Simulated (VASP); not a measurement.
# Rise of the light-hole to conduction transition energy near Γ in rock-salt NaCl when the gap widens

## Problem

The curvature of the bands at the gap of an insulator sets the reduced mass of an electron and a hole, and with it the shape of the absorption onset and the binding of excitons. A common economy is to take the bands from LDA, whose gaps are too small, and to correct only the gap. The curvature then depends on what is assumed to stay fixed.

Rock-salt NaCl has its direct gap at Γ, between valence states made mainly of chlorine p orbitals and an s-like conduction state. Below, A denotes LDA and B denotes r2SCAN-EpsX, a functional with a share $a_x$ of exact exchange, in the same cell. The starting structure came from the Crystallography Open Database. The share $a_x$ describes the functional and does not enter the arithmetic.

| quantity | symbol | value | unit | origin |
| --- | --- | --- | --- | --- |
| direct gap at Γ, LDA | $E_0^{A}$ | 4.696 | eV | computed [1] |
| first path point along Γ-L | $k_1$ | 0.1072 | 1/Å | computed [1] |
| transition energy from the light-hole to the conduction band at k₁, LDA | $T^{A}(k_1)$ | 4.896 | eV | computed [1] |
| direct gap at Γ, r2SCAN-EpsX | $E_0^{B}$ | 8.630 | eV | computed [2] |
| share of exact exchange in r2SCAN-EpsX, set from the dielectric constant (context) | $a_x$ | 0.39 | – | computed [2] |

[1] Computed: VASP 6.6.1, plane waves and PAW, Kohn-Sham DFT, LDA.

[2] Computed: VASP 6.6.1, plane waves and PAW, Kohn-Sham DFT, r2SCAN-EpsX.

Constants: $\hbar^2/2m_0$ = 3.81 eV Å².

1. Find the effective Kane energy $E_P$, the squared momentum matrix element expressed as an energy, from the LDA bands at $k_1$.
2. Predict the rise of the transition energy between Γ and $k_1$ at the wider gap, first with $E_P$ unchanged, then with the conduction bands shifted rigidly.
3. Find the reduced band-edge masses that belong to a constant $E_P$.
4. Invert the rise found in the r2SCAN-EpsX bands themselves. What does the result say about $E_P$?

## Two coupled bands

Along $\mathbf k$, only the p state parallel to $\mathbf k$ couples to the s-like state. Spin–orbit coupling and all other bands are left out, so that

$$H=\begin{pmatrix}E_0&Pk\\Pk&0\end{pmatrix}+\text{diagonal terms in }k^2 .$$

If the diagonal terms are alike, they cancel in the difference of the eigenvalues. With $P^2=E_P\hbar^2/2m_0$,

$$T(k)=\sqrt{E_0^2+4E_P\frac{\hbar^2k^2}{2m_0}} .$$

For small $k$ the root gives $T-E_0=\hbar^2k^2/2\mu$, with $m_0/\mu=2E_P/E_0$. At constant $E_P$, a wider gap therefore means a flatter transition energy.

## The Kane energy from LDA

The free-electron energy at $k_1$ is

$$\frac{\hbar^2k_1^2}{2m_0}=3.81\ \text{eV Å}^2\times(0.1072\ \text{Å}^{-1})^2=0.04378\ \text{eV}.$$

Solving the law for $E_P$ gives

$$E_P^{A}=\frac{(4.896^2-4.696^2)\ \text{eV}^2}{4\times0.04378\ \text{eV}}=11.0\ \text{eV}.$$

This number hangs on a small difference of two energies: an error of 1 meV in the LDA rise changes it by about half a percent.

## The rise at the wider gap

With $E_P$ carried over, the coupling term is $4\times11.0\times0.04378=1.926\ \text{eV}^2$, and

$$T^{B}(k_1)=\sqrt{8.630^2+1.926}\ \text{eV}=8.741\ \text{eV},$$

$$\delta T^{B}=(8.741-8.630)\ \text{eV}=111\ \text{meV}.$$

A rigid shift, the scissor correction, keeps the LDA rise:

$$\delta T^{sc}=(4.896-4.696)\ \text{eV}=200\ \text{meV}.$$

## Reduced masses at constant $E_P$

$$\mu^{A}=\frac{4.696}{2\times11.0}\,m_0=0.213\,m_0,\qquad
\mu^{B}=\frac{8.630}{2\times11.0}\,m_0=0.392\,m_0 .$$

The mass grows in proportion to the gap. A rigid shift would leave it at the LDA value.

## Inverting the r2SCAN-EpsX bands

In the computed r2SCAN-EpsX bands the transition energy rises by 194 meV, or 0.194 eV, between Γ and $k_1$. The inversion used for LDA now gives

$$E_P^{B}=\frac{[(8.630+0.194)^2-8.630^2]\ \text{eV}^2}{4\times0.04378\ \text{eV}}=19.3\ \text{eV}.$$

The effective Kane energy has grown by a factor $19.3/11.0=1.75$, nearly as much as the gap, which has grown by a factor of about 1.8.

| quantity | by hand | reference | unit | hand value less reference |
| --- | --- | --- | --- | --- |
| rise of the transition energy, constant E_P | 111 | 194 (a) | meV | −83.0 (−43 %) |
| rise of the transition energy, scissor | 200 | 194 (a) | meV | +6.0 (+3.1 %) |

(a) Full calculation, as in [2].

## What the miss says about $E_P$

Constant $E_P$ puts the rise 83 meV too low, a miss of 43 %. The scissor lies 6 meV too high. The assumption that the effective $E_P$ carries over therefore fails here, while the assumption that the dispersion carries over nearly holds.

It does not follow that the momentum matrix element itself has grown. Under a rigid shift the wave functions and the mass stay as they were, yet $m_0/\mu=2E_P/E_0$ then forces the effective $E_P$ to rise in proportion to the gap. The computed bands come close to this case. The reason lies in the velocity operator,

$$\mathbf v=\frac{i}{\hbar}[H,\mathbf r]=\frac{\mathbf p}{m_0}+\frac{i}{\hbar}[V,\mathbf r].$$

The last term vanishes for a potential that is a function of position alone. It need not vanish for a rigid shift, which acts on conduction states only, nor for exact exchange, nor for the non-multiplicative potential of the meta-GGA part of r2SCAN-EpsX. That this term causes most of the increase is argued, not shown, and the numbers here cannot divide it between exchange and meta-GGA.

Unlike diagonal terms are a second possible cause, if their part of the rise is taken to stay fixed as the gap widens. If they made up one free-electron energy, about 44 meV, of the LDA rise, the prediction would go up by about 20 meV. To remove the whole miss they would have to supply nearly all of the LDA rise. With the opposite sign they would enlarge the miss.

The reference has its own doubt. Its path points were added with zero weight to a coarse self-consistent mesh, which limits the accuracy of the exchange energies there. An error of 10 meV in the rise would move $E_P^{B}$ by about 1 eV. The 6 meV between scissor and reference should therefore not be interpreted. Bringing $E_P^{B}$ back to the LDA value would take an error of 83 meV, which seems unlikely but could be excluded only with a denser mesh.

## Where the model stops

Both values of $E_P$ are effective numbers for one point and one direction, with remote bands folded in. Farther towards L the law tends to a straight line in $k$, which real bands do not follow to the zone boundary. Very close to Γ, where the rise goes to zero, the neglected spin–orbit coupling of the chlorine p states outweighs it and mixes the p states that the model keeps apart.

## A neighbouring quantity

The p states perpendicular to $\mathbf k$ do not couple to the conduction state in this model. If their diagonal term is also the same, the transition from these heavy-hole states rises by half as much as the one from the light hole, because only the upward shift of the conduction level enters, not the equal downward shift of the light-hole level. A departure from one half in the computed bands would test the assumption of equal diagonal terms, separately from the value of $E_P$.

Measured cost of this study's runs, whether or not they are used above (VASP, SCF and bands, NaCl, 2 atoms, cutoff 350 eV), all on 4 MPI ranks of AMD EPYC 7R43 (Zen 3), shared host:

| level | k-mesh | wall time |
| --- | --- | --- |
| LDA | 6×6×6 | 12 s |
| – | 5×5×5 | 7.3 min |
